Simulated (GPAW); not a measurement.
## O K ELNES/XANES of LiTiO2 (R3m) from DFT

Aim: the dependence of the O K near-edge features of LiTiO2 (R3m) on volume.

Method: X-ray absorption from dipole matrix elements to empty bands, plane-wave PAW LDA, in GPAW 26.7.0.

Report form: the programs' logs are mostly left out.

## Step 1: The starting structure

The structure is trigonal, space group R3m (No. 160). Conventional cell: a = 2.917 Å, b = 2.917 Å, c = 15.678 Å, α = 90.00°, β = 90.00°, γ = 120.00°. Nearest to Ti lie 6 O at 2.06 to 2.07 Å. Nearest to O lie 3 Ti at 2.07 Å and 3 Li at 2.13 Å. O has 3 Ti at 2.06 Å and 3 Li at 2.28 Å nearest. Li has 6 O at 2.13 to 2.28 Å nearest. Farther neighbours and most contacts between anions are not listed.

Coordinates:

```
Ti O Li
1.0
     1.45871    0.84219    5.22609
    -1.45871    0.84219    5.22609
     0.00000   -1.68438    5.22609
Ti O Li
1 2 1
Direct
  0.00126 0.00126 0.00126
  0.41145 0.41145 0.41145
  0.59265 0.59265 0.59265
  0.82798 0.82798 0.82798
```

## Step 2: The field without a hole

A plain self-consistent run shows whether there is a gap, which decides the set-up of the core-hole run.

File scf.py:

```python
import numpy as np
from ase import Atoms
from ase.parallel import parprint, paropen
from gpaw import GPAW, PW, FermiDirac, Mixer, MixerDif, setup_paths
from gpaw.test import gen
setup_paths.insert(0, '.')
gen('O', name='nch1s', xcname='LDA', corehole=(1, 0, 0), write_xml=True)
from gpaw.mpi import world
world.barrier()

atoms = Atoms('TiO2Li',
    cell=[[1.45871281, 0.84218824, 5.22609084],
     [-1.45871281, 0.84218824, 5.22609084],
     [0, -1.68437647, 5.22609084]],
    scaled_positions=[[0.001256, 0.001256, 0.001256],
     [0.411449, 0.411449, 0.411449],
     [0.592647, 0.592647, 0.592647],
     [0.827982, 0.827982, 0.827982]],
    pbc=True)
atoms.calc = calc = GPAW(legacy_gpaw=True, mode=PW(500), xc='LDA', setups={1: 'nch1s'},
    kpts={'size': (10, 10, 10), 'gamma': True}, occupations=FermiDirac(0.05),
    charge=0, mixer=Mixer(0.1, 5, 50), maxiter=150,
    convergence={'density': 0.0001}, txt='scf.txt')
energy = atoms.get_potential_energy() + calc.get_reference_energy()
ef = calc.get_fermi_level()
out = dict(energy=energy, fermi=ef, forces=atoms.get_forces().tolist())
parprint(f'all-electron energy {energy:.4f} eV, Fermi level {ef:.4f} eV')
ev = np.array([[calc.get_eigenvalues(k, s) for k in range(len(calc.get_ibz_k_points()))] for s in range(calc.get_number_of_spins())])
out['homo'], out['lumo'], out['counts'] = ev[ev < ef].max(), ev[ev > ef].min(), sorted(set((ev < ef).sum((0, 2)).tolist()))
out['filled'] = (ev[:, 0] < ef).sum(1).tolist()
import json
with paropen('out.json', 'w') as f:
    json.dump(out, f)
```

Started as:

```
OMP_NUM_THREADS=1 mpirun -n 2 gpaw python scf.py
```

Wall time 2.9 min (2 MPI ranks of Arm Neoverse V1, shared host); peak memory 0.3 GiB; 5.7 min of CPU time.

The mesh shows no gap, so the system is treated as a metal and the core electron is put at the Fermi level (neutral cell).

## Step 3: Supercell without a hole, the energy reference

The photon energy needs a difference of total energies, so the cell and mesh of the coming hole run are first run without a hole.

Changes to scf.py since step 2:

```diff
@@ -10,13 +10,25 @@
 
-atoms = Atoms('TiO2Li',
-    cell=[[1.45871281, 0.84218824, 5.22609084],
-     [-1.45871281, 0.84218824, 5.22609084],
-     [0, -1.68437647, 5.22609084]],
-    scaled_positions=[[0.001256, 0.001256, 0.001256],
-     [0.411449, 0.411449, 0.411449],
-     [0.592647, 0.592647, 0.592647],
-     [0.827982, 0.827982, 0.827982]],
+atoms = Atoms('Ti4O8Li4',
+    cell=[[-5.83485126, 0, 0],
+     [2.91742563, -5.05312942, 0],
+     [2.91742563, -1.68437647, 5.22609084]],
+    scaled_positions=[[0.001256, 0.998744, 0.003768],
+     [0.501256, 0.498744, 0.003768],
+     [0.501256, 0.998744, 0.003768],
+     [0.001256, 0.498744, 0.003768],
+     [0.411449, 0.588551, 0.234347],
+     [0.911449, 0.088551, 0.234347],
+     [0.911449, 0.588551, 0.234347],
+     [0.411449, 0.088551, 0.234347],
+     [0.592647, 0.407353, 0.777941],
+     [0.092647, 0.907353, 0.777941],
+     [0.092647, 0.407353, 0.777941],
+     [0.592647, 0.907353, 0.777941],
+     [0.827982, 0.172018, 0.483946],
+     [0.327982, 0.672018, 0.483946],
+     [0.327982, 0.172018, 0.483946],
+     [0.827982, 0.672018, 0.483946]],
     pbc=True)
-atoms.calc = calc = GPAW(legacy_gpaw=True, mode=PW(500), xc='LDA', setups={1: 'nch1s'},
-    kpts={'size': (10, 10, 10), 'gamma': True}, occupations=FermiDirac(0.05),
+atoms.calc = calc = GPAW(legacy_gpaw=True, mode=PW(500), xc='LDA', setups={4: 'nch1s'},
+    kpts={'size': (4, 4, 4), 'gamma': True}, occupations=FermiDirac(0.1),
     charge=0, mixer=Mixer(0.1, 5, 50), maxiter=150,
```

Wall time 2.8 min (2 MPI ranks); peak memory 0.39 GiB.

Reference energy: -109842.281 eV with the cores included.

## Step 4: Spectrum with XCH, O atom 2

The holes are 5.8 Å apart. In GPAW the data set carries the hole's charge, so charge=0 means a charged cell and charge=-1 a neutral one. The excited electron is kept in the cell, where it fills the lowest empty states and screens the hole. After the field has converged, empty bands are computed with the density fixed and the dipole matrix elements are summed.

The absorber has 3 Ti at 2.07 Å and 3 Li at 2.13 Å (octahedral, site symmetry 3m).

File xas.py:

```python
import numpy as np
from ase import Atoms
from ase.parallel import parprint, paropen
from gpaw import GPAW, PW, FermiDirac, Mixer, MixerDif, setup_paths
from gpaw.test import gen
setup_paths.insert(0, '.')
gen('O', name='fch1s', xcname='LDA', corehole=(1, 0, 1), write_xml=True)
from gpaw.mpi import world
world.barrier()

atoms = Atoms('Ti4O8Li4',
    cell=[[-5.83485126, 0, 0],
     [2.91742563, -5.05312942, 0],
     [2.91742563, -1.68437647, 5.22609084]],
    scaled_positions=[[0.001256, 0.998744, 0.003768],
     [0.501256, 0.498744, 0.003768],
     [0.501256, 0.998744, 0.003768],
     [0.001256, 0.498744, 0.003768],
     [0.411449, 0.588551, 0.234347],
     [0.911449, 0.088551, 0.234347],
     [0.911449, 0.588551, 0.234347],
     [0.411449, 0.088551, 0.234347],
     [0.592647, 0.407353, 0.777941],
     [0.092647, 0.907353, 0.777941],
     [0.092647, 0.407353, 0.777941],
     [0.592647, 0.907353, 0.777941],
     [0.827982, 0.172018, 0.483946],
     [0.327982, 0.672018, 0.483946],
     [0.327982, 0.172018, 0.483946],
     [0.827982, 0.672018, 0.483946]],
    pbc=True)
atoms.calc = calc = GPAW(legacy_gpaw=True, mode=PW(500), xc='LDA', setups={4: 'fch1s'},
    kpts={'size': (4, 4, 4), 'gamma': True}, occupations=FermiDirac(0.1),
    charge=-1, mixer=Mixer(0.1, 5, 50), maxiter=150,
    convergence={'density': 0.0001}, txt='scf.txt')
energy = atoms.get_potential_energy() + calc.get_reference_energy()
ef = calc.get_fermi_level()
out = dict(energy=energy, fermi=ef, forces=atoms.get_forces().tolist())
parprint(f'all-electron energy {energy:.4f} eV, Fermi level {ef:.4f} eV')
ev = np.array([[calc.get_eigenvalues(k, s) for k in range(len(calc.get_ibz_k_points()))] for s in range(calc.get_number_of_spins())])
out['homo'], out['lumo'], out['counts'] = ev[ev < ef].max(), ev[ev > ef].min(), sorted(set((ev < ef).sum((0, 2)).tolist()))
out['filled'] = (ev[:, 0] < ef).sum(1).tolist()

from ase.units import Ha
from gpaw.xas import dipole_matrix_elements
nb = int(calc.get_number_of_electrons() / 2) + 115
top, nb = nb, nb + 8 + nb // 12
nscf = calc.fixed_density(kpts={'size': (5, 5, 5), 'gamma': True}, nbands=nb,
    convergence={'bands': top, 'eigenstates': 1e-5}, maxiter=60, txt='nscf.txt')
cell = atoms.cell.array
ops = [cell.T @ U.T @ np.linalg.inv(cell.T) for U in nscf.wfs.kd.symmetry.op_scc]
E = np.arange(-6, 34, 0.1)
fwhm = np.interp(E, [4, 25], [0.9, 3.5])
Y, X, zero, highest = 0, 0, 1e9, 1e9
for spin in range(nscf.get_number_of_spins()):
    wfs = nscf.wfs
    A = dipole_matrix_elements(wfs.setups[4])
    eps = np.zeros((wfs.kd.nibzkpts, nb))
    d = np.zeros((3, A.shape[1], wfs.kd.nibzkpts, nb), complex)
    for kpt in wfs.kpt_u:
        if kpt.s == spin and 4 in kpt.P_ani:
            eps[kpt.k] = kpt.eps_n * Ha
            d[:, :, kpt.k] = (kpt.weight * wfs.nspins / 2) ** 0.5 * np.inner(A, kpt.P_ani[4])
    world.sum(eps)
    world.sum(d)
    T = np.einsum('amkn,bmkn->abkn', d, d.conj()).real
    T = sum(np.einsum('ai,ijkn,bj->abkn', R, T, R) for R in ops) / len(ops)
    empty = eps > ef
    zero, highest = min(zero, eps[empty].min()), min(highest, eps[:, top - 1].min())
    lines = [(eps, T, empty)] if spin == 0 else lines + [(eps, T, empty)]
for eps, T, empty in lines:
    f = np.einsum('aakn->akn', T).reshape(3, -1)
    x = eps.ravel() - zero
    w = np.interp(x, E, fwhm) / 2.35482
    g = np.exp(-0.5 * ((E[:, None] - x) / w) ** 2) / (w * (2 * np.pi) ** 0.5)
    Y = Y + (f * empty.ravel()) @ g.T
    X = X + (f * ~empty.ravel()) @ g.T
out.update(E=E.round(2).tolist(), xas=Y.tolist(), xes=X.tolist(), zero=zero, valid=highest - zero, nk=len(eps), nb=nb)
for i in range(0, len(E), 10):
    parprint(f'{E[i]:7.2f}', *(f'{v:10.3e}' for v in Y[:, i]))
import json
with paropen('out.json', 'w') as f:
    json.dump(out, f)
```

Started as:

```
OMP_NUM_THREADS=1 mpirun -n 2 gpaw python xas.py
```

It took 11 min on 2 MPI ranks; peak memory 0.74 GiB.

The O K spectrum, O atom 2, excited-electron core hole (neutral cell) (energy from the lowest empty level; intensity scaled to a mean of 1 over the first 20 eV; polarised curves are means over the symmetry-equivalent atoms):

```
E (eV)  isotropic  ε ⊥ c  ε ∥ c
  -2.0       0.00   0.00   0.00
  -1.5       0.00   0.00   0.00
  -1.0       0.01   0.00   0.01
  -0.5       0.11   0.10   0.13
   0.0       0.55   0.49   0.68
   0.5       1.03   0.94   1.23
   1.0       1.13   1.17   1.05
   1.5       1.08   1.33   0.57
   2.0       1.01   1.27   0.49
   2.5       1.61   1.81   1.19
   3.0       1.91   2.06   1.63
   3.5       0.99   0.99   1.00
   4.0       0.58   0.52   0.69
   4.5       1.07   0.95   1.31
   5.0       1.65   1.53   1.89
   5.5       1.29   1.22   1.43
   6.0       0.71   0.68   0.78
   6.5       0.74   0.76   0.71
   7.0       1.12   1.21   0.95
   7.5       1.43   1.57   1.16
   8.0       1.41   1.45   1.33
   8.5       1.31   1.19   1.54
   9.0       1.35   1.22   1.63
   9.5       1.46   1.41   1.58
  10.0       1.65   1.59   1.77
  10.5       1.92   1.78   2.20
  11.0       2.06   1.91   2.37
  11.5       1.93   1.89   1.99
  12.0       1.63   1.74   1.42
  12.5       1.32   1.47   1.03
  13.0       1.00   1.08   0.82
  13.5       0.67   0.68   0.66
  14.0       0.43   0.38   0.53
  14.5       0.28   0.22   0.41
  15.0       0.22   0.16   0.33
  15.5       0.20   0.17   0.27
  16.0       0.23   0.23   0.25
  16.5       0.30   0.32   0.27
  17.0       0.38   0.42   0.31
  17.5       0.45   0.50   0.35
  18.0       0.47   0.52   0.37
  18.5       0.46   0.51   0.37
  19.0       0.44   0.48   0.35
  19.5       0.42   0.47   0.33
  20.0       0.43   0.48   0.32
  20.5       0.45   0.51   0.33
  21.0       0.48   0.54   0.37
  21.5       0.51   0.56   0.42
  22.0       0.54   0.56   0.50
  22.5       0.56   0.55   0.58
  23.0       0.57   0.53   0.66
  23.5       0.58   0.51   0.72
  24.0       0.58   0.49   0.78
  24.5       0.59   0.47   0.82
  25.0       0.59   0.47   0.85
  25.5       0.61   0.48   0.86
  26.0       0.64   0.52   0.87
  26.5       0.68   0.59   0.87
  27.0       0.76   0.70   0.89
  27.5       0.88   0.86   0.92
  28.0       1.03   1.06   0.97
  28.5       1.21   1.29   1.03
  29.0       1.38   1.52   1.11
  29.5       1.54   1.72   1.18
  30.0       1.65   1.85   1.23
  30.5       1.70   1.92   1.26
  31.0       1.70   1.91   1.27
  31.5       1.64   1.83   1.28
  32.0       1.56   1.69   1.29
```

Main maxima below 24 eV (height): 0.9 eV (1.14), 2.9 eV (1.99), 5.1 eV (1.66), 7.7 eV (1.46), 11.0 eV (2.06) and 18.0 eV (0.47). A K edge sees empty p states; the first features are O p mixed into the empty d states of the Ti neighbours, and the broad ones above probably into the cations' higher empty bands.

The total-energy difference is 535.02 eV. One term is added: -8.83 eV, since the hole is spin-paired here and a spin-polarised one costs that much less in the free atom (computed apart). The photon energy is then 526.19 eV. The functional leaves an error in such absolute values: in the free atom LDA prices this hole 4.1 eV below PBE (computed apart), and PBE is itself good to a few eV.

## Step 5: Supercell without a hole, the energy reference

The cell changes for the next run, so it gets a reference energy of its own.

The cell differs from the one that the last finished run ended in (a 5.835 → 5.716 Å, b 5.835 → 5.716 Å, c 6.218 → 6.091 Å).

Changes to scf.py since step 3:

```diff
@@ -11,5 +11,5 @@
 atoms = Atoms('Ti4O8Li4',
-    cell=[[-5.83485126, 0, 0],
-     [2.91742563, -5.05312942, 0],
-     [2.91742563, -1.68437647, 5.22609084]],
+    cell=[[-5.71573924, 0, 0],
+     [2.85786962, -4.94997538, 0],
+     [2.85786962, -1.64999179, 5.11940599]],
     scaled_positions=[[0.001256, 0.998744, 0.003768],
```

Started as:

```
OMP_NUM_THREADS=1 mpirun -n 2 gpaw python scf.py
```

It took 1.8 min on 2 MPI ranks; peak memory 0.36 GiB.

Reference energy: -109842.637 eV with the cores included.

## Step 6: Spectrum with XCH, O atom 2

Shorter bonds are expected to push antibonding states and scattering resonances up, and longer ones down; the cell is scaled to test that.

Changed against the first core-hole run: volume scale from 1 to 0.94.

Changes to xas.py since step 4:

```diff
@@ -11,5 +11,5 @@
 atoms = Atoms('Ti4O8Li4',
-    cell=[[-5.83485126, 0, 0],
-     [2.91742563, -5.05312942, 0],
-     [2.91742563, -1.68437647, 5.22609084]],
+    cell=[[-5.71573924, 0, 0],
+     [2.85786962, -4.94997538, 0],
+     [2.85786962, -1.64999179, 5.11940599]],
     scaled_positions=[[0.001256, 0.998744, 0.003768],
@@ -45,3 +45,3 @@
 from gpaw.xas import dipole_matrix_elements
-nb = int(calc.get_number_of_electrons() / 2) + 115
+nb = int(calc.get_number_of_electrons() / 2) + 109
 top, nb = nb, nb + 8 + nb // 12
```

Started as:

```
OMP_NUM_THREADS=1 mpirun -n 2 gpaw python xas.py
```

The job ended after 7.5 min (2 MPI ranks; peak memory 0.7 GiB; 15 min of CPU time).

```
E (eV)  first run  this run
  -2.0       0.00      0.00
  -1.0       0.01      0.01
   0.0       0.55      0.52
   1.0       1.13      1.10
   2.0       1.01      0.95
   3.0       1.91      1.88
   4.0       0.58      0.78
   5.0       1.65      1.45
   6.0       0.71      0.87
   7.0       1.12      0.81
   8.0       1.41      1.43
   9.0       1.35      1.34
  10.0       1.65      1.47
  11.0       2.06      1.83
  12.0       1.63      1.76
  13.0       1.00      1.35
  14.0       0.43      0.82
  15.0       0.22      0.34
  16.0       0.23      0.19
  17.0       0.38      0.25
  18.0       0.47      0.40
  19.0       0.44      0.46
  20.0       0.43      0.43
  21.0       0.48      0.43
  22.0       0.54      0.49
  23.0       0.57      0.53
  24.0       0.58      0.55
  25.0       0.59      0.56
  26.0       0.64      0.57
  27.0       0.76      0.61
  28.0       1.03      0.71
  29.0       1.38      0.95
  30.0       1.65      1.30
  31.0       1.70      1.58
  32.0       1.56      1.67
```

The scaled spectrum changes by 18 % r.m.s. A shift of +0.2 eV leaves 11 %. Another feature, at 3.1 eV (1.93), becomes the highest below 16 eV; the one at 11.0 eV (2.06) is now at 11.4 eV (1.91).

The photon energy of the zero moves by +0.16 eV.

## Step 7: Supercell without a hole, the energy reference

The cell differs from the one that the last finished run ended in (a 5.716 → 5.893 Å, b 5.716 → 5.893 Å, c 6.091 → 6.279 Å).

Changes to scf.py since step 5:

```diff
@@ -11,5 +11,5 @@
 atoms = Atoms('Ti4O8Li4',
-    cell=[[-5.71573924, 0, 0],
-     [2.85786962, -4.94997538, 0],
-     [2.85786962, -1.64999179, 5.11940599]],
+    cell=[[-5.89262582, 0, 0],
+     [2.94631291, -5.10316365, 0],
+     [2.94631291, -1.70105455, 5.27783768]],
     scaled_positions=[[0.001256, 0.998744, 0.003768],
```

Started as:

```
OMP_NUM_THREADS=1 mpirun -n 2 gpaw python scf.py
```

Run time: 2.8 min. Hardware: 2 MPI ranks; peak memory 0.39 GiB; 5.5 min of CPU time.

Reference energy: -109841.860 eV with the cores included.

## Step 8: Spectrum with XCH, O atom 2

Changed against the first core-hole run: volume scale from 1 to 1.03.

Changes to xas.py since step 6:

```diff
@@ -11,5 +11,5 @@
 atoms = Atoms('Ti4O8Li4',
-    cell=[[-5.71573924, 0, 0],
-     [2.85786962, -4.94997538, 0],
-     [2.85786962, -1.64999179, 5.11940599]],
+    cell=[[-5.89262582, 0, 0],
+     [2.94631291, -5.10316365, 0],
+     [2.94631291, -1.70105455, 5.27783768]],
     scaled_positions=[[0.001256, 0.998744, 0.003768],
@@ -45,3 +45,3 @@
 from gpaw.xas import dipole_matrix_elements
-nb = int(calc.get_number_of_electrons() / 2) + 109
+nb = int(calc.get_number_of_electrons() / 2) + 117
 top, nb = nb, nb + 8 + nb // 12
```

Started as:

```
OMP_NUM_THREADS=1 mpirun -n 2 gpaw python xas.py
```

Elapsed: 11 min, on 2 MPI ranks; peak memory 0.76 GiB; 22 min of CPU time.

```
E (eV)  first run  this run
  -2.0       0.00      0.00
  -1.0       0.01      0.01
   0.0       0.55      0.57
   1.0       1.13      1.15
   2.0       1.01      1.10
   3.0       1.91      1.75
   4.0       0.58      0.59
   5.0       1.65      1.67
   6.0       0.71      0.71
   7.0       1.12      1.27
   8.0       1.41      1.35
   9.0       1.35      1.39
  10.0       1.65      1.80
  11.0       2.06      2.11
  12.0       1.63      1.49
  13.0       1.00      0.77
  14.0       0.43      0.33
  15.0       0.22      0.21
  16.0       0.23      0.29
  17.0       0.38      0.44
  18.0       0.47      0.47
  19.0       0.44      0.42
  20.0       0.43      0.44
  21.0       0.48      0.51
  22.0       0.54      0.56
  23.0       0.57      0.59
  24.0       0.58      0.60
  25.0       0.59      0.62
  26.0       0.64      0.70
  27.0       0.76      0.90
  28.0       1.03      1.23
  29.0       1.38      1.56
  30.0       1.65      1.72
  31.0       1.70      1.65
  32.0       1.56      1.43
```

Against the first run the r.m.s. difference is 9 %. The highest intensity below 16 eV goes from 11.0 eV (2.06) to 10.8 eV (2.14).

The photon energy of the zero moves by -0.08 eV.

## Step 9: Supercell without a hole, the energy reference

The cell differs from the one that the last finished run ended in (a 5.893 → 6.005 Å, b 5.893 → 6.005 Å, c 6.279 → 6.399 Å).

Changes to scf.py since step 7:

```diff
@@ -11,5 +11,5 @@
 atoms = Atoms('Ti4O8Li4',
-    cell=[[-5.89262582, 0, 0],
-     [2.94631291, -5.10316365, 0],
-     [2.94631291, -1.70105455, 5.27783768]],
+    cell=[[-6.00489321, 0, 0],
+     [3.00244661, -5.20039007, 0],
+     [3.00244661, -1.73346336, 5.37839201]],
     scaled_positions=[[0.001256, 0.998744, 0.003768],
```

Started as:

```
OMP_NUM_THREADS=1 mpirun -n 2 gpaw python scf.py
```

Wall time 3.5 min (2 MPI ranks); peak memory 0.42 GiB; 7 min of CPU time.

Reference energy: -109840.753 eV with the cores included.

(Continued in part 2 of 2.)

[Logs are printed without paths, hosts, clocks, repeated set-up lines and the standing remarks that a program may print on its own settings, such as how far it seeks lower states.]

[Hosts, paths, dates, database ids (printed as entryN), source tags and the programs' standing remarks are cut or masked in the printed files.]

[Lists of maxima count a maximum above −3 eV only where it reaches 4 % of the highest in the window and stands out from its surroundings by 2 % of it (1.5 % where it reaches 55 %); shoulders and weaker maxima are passed over, and of the rest the first, up to two pre-edge ones and the few strongest are named.]
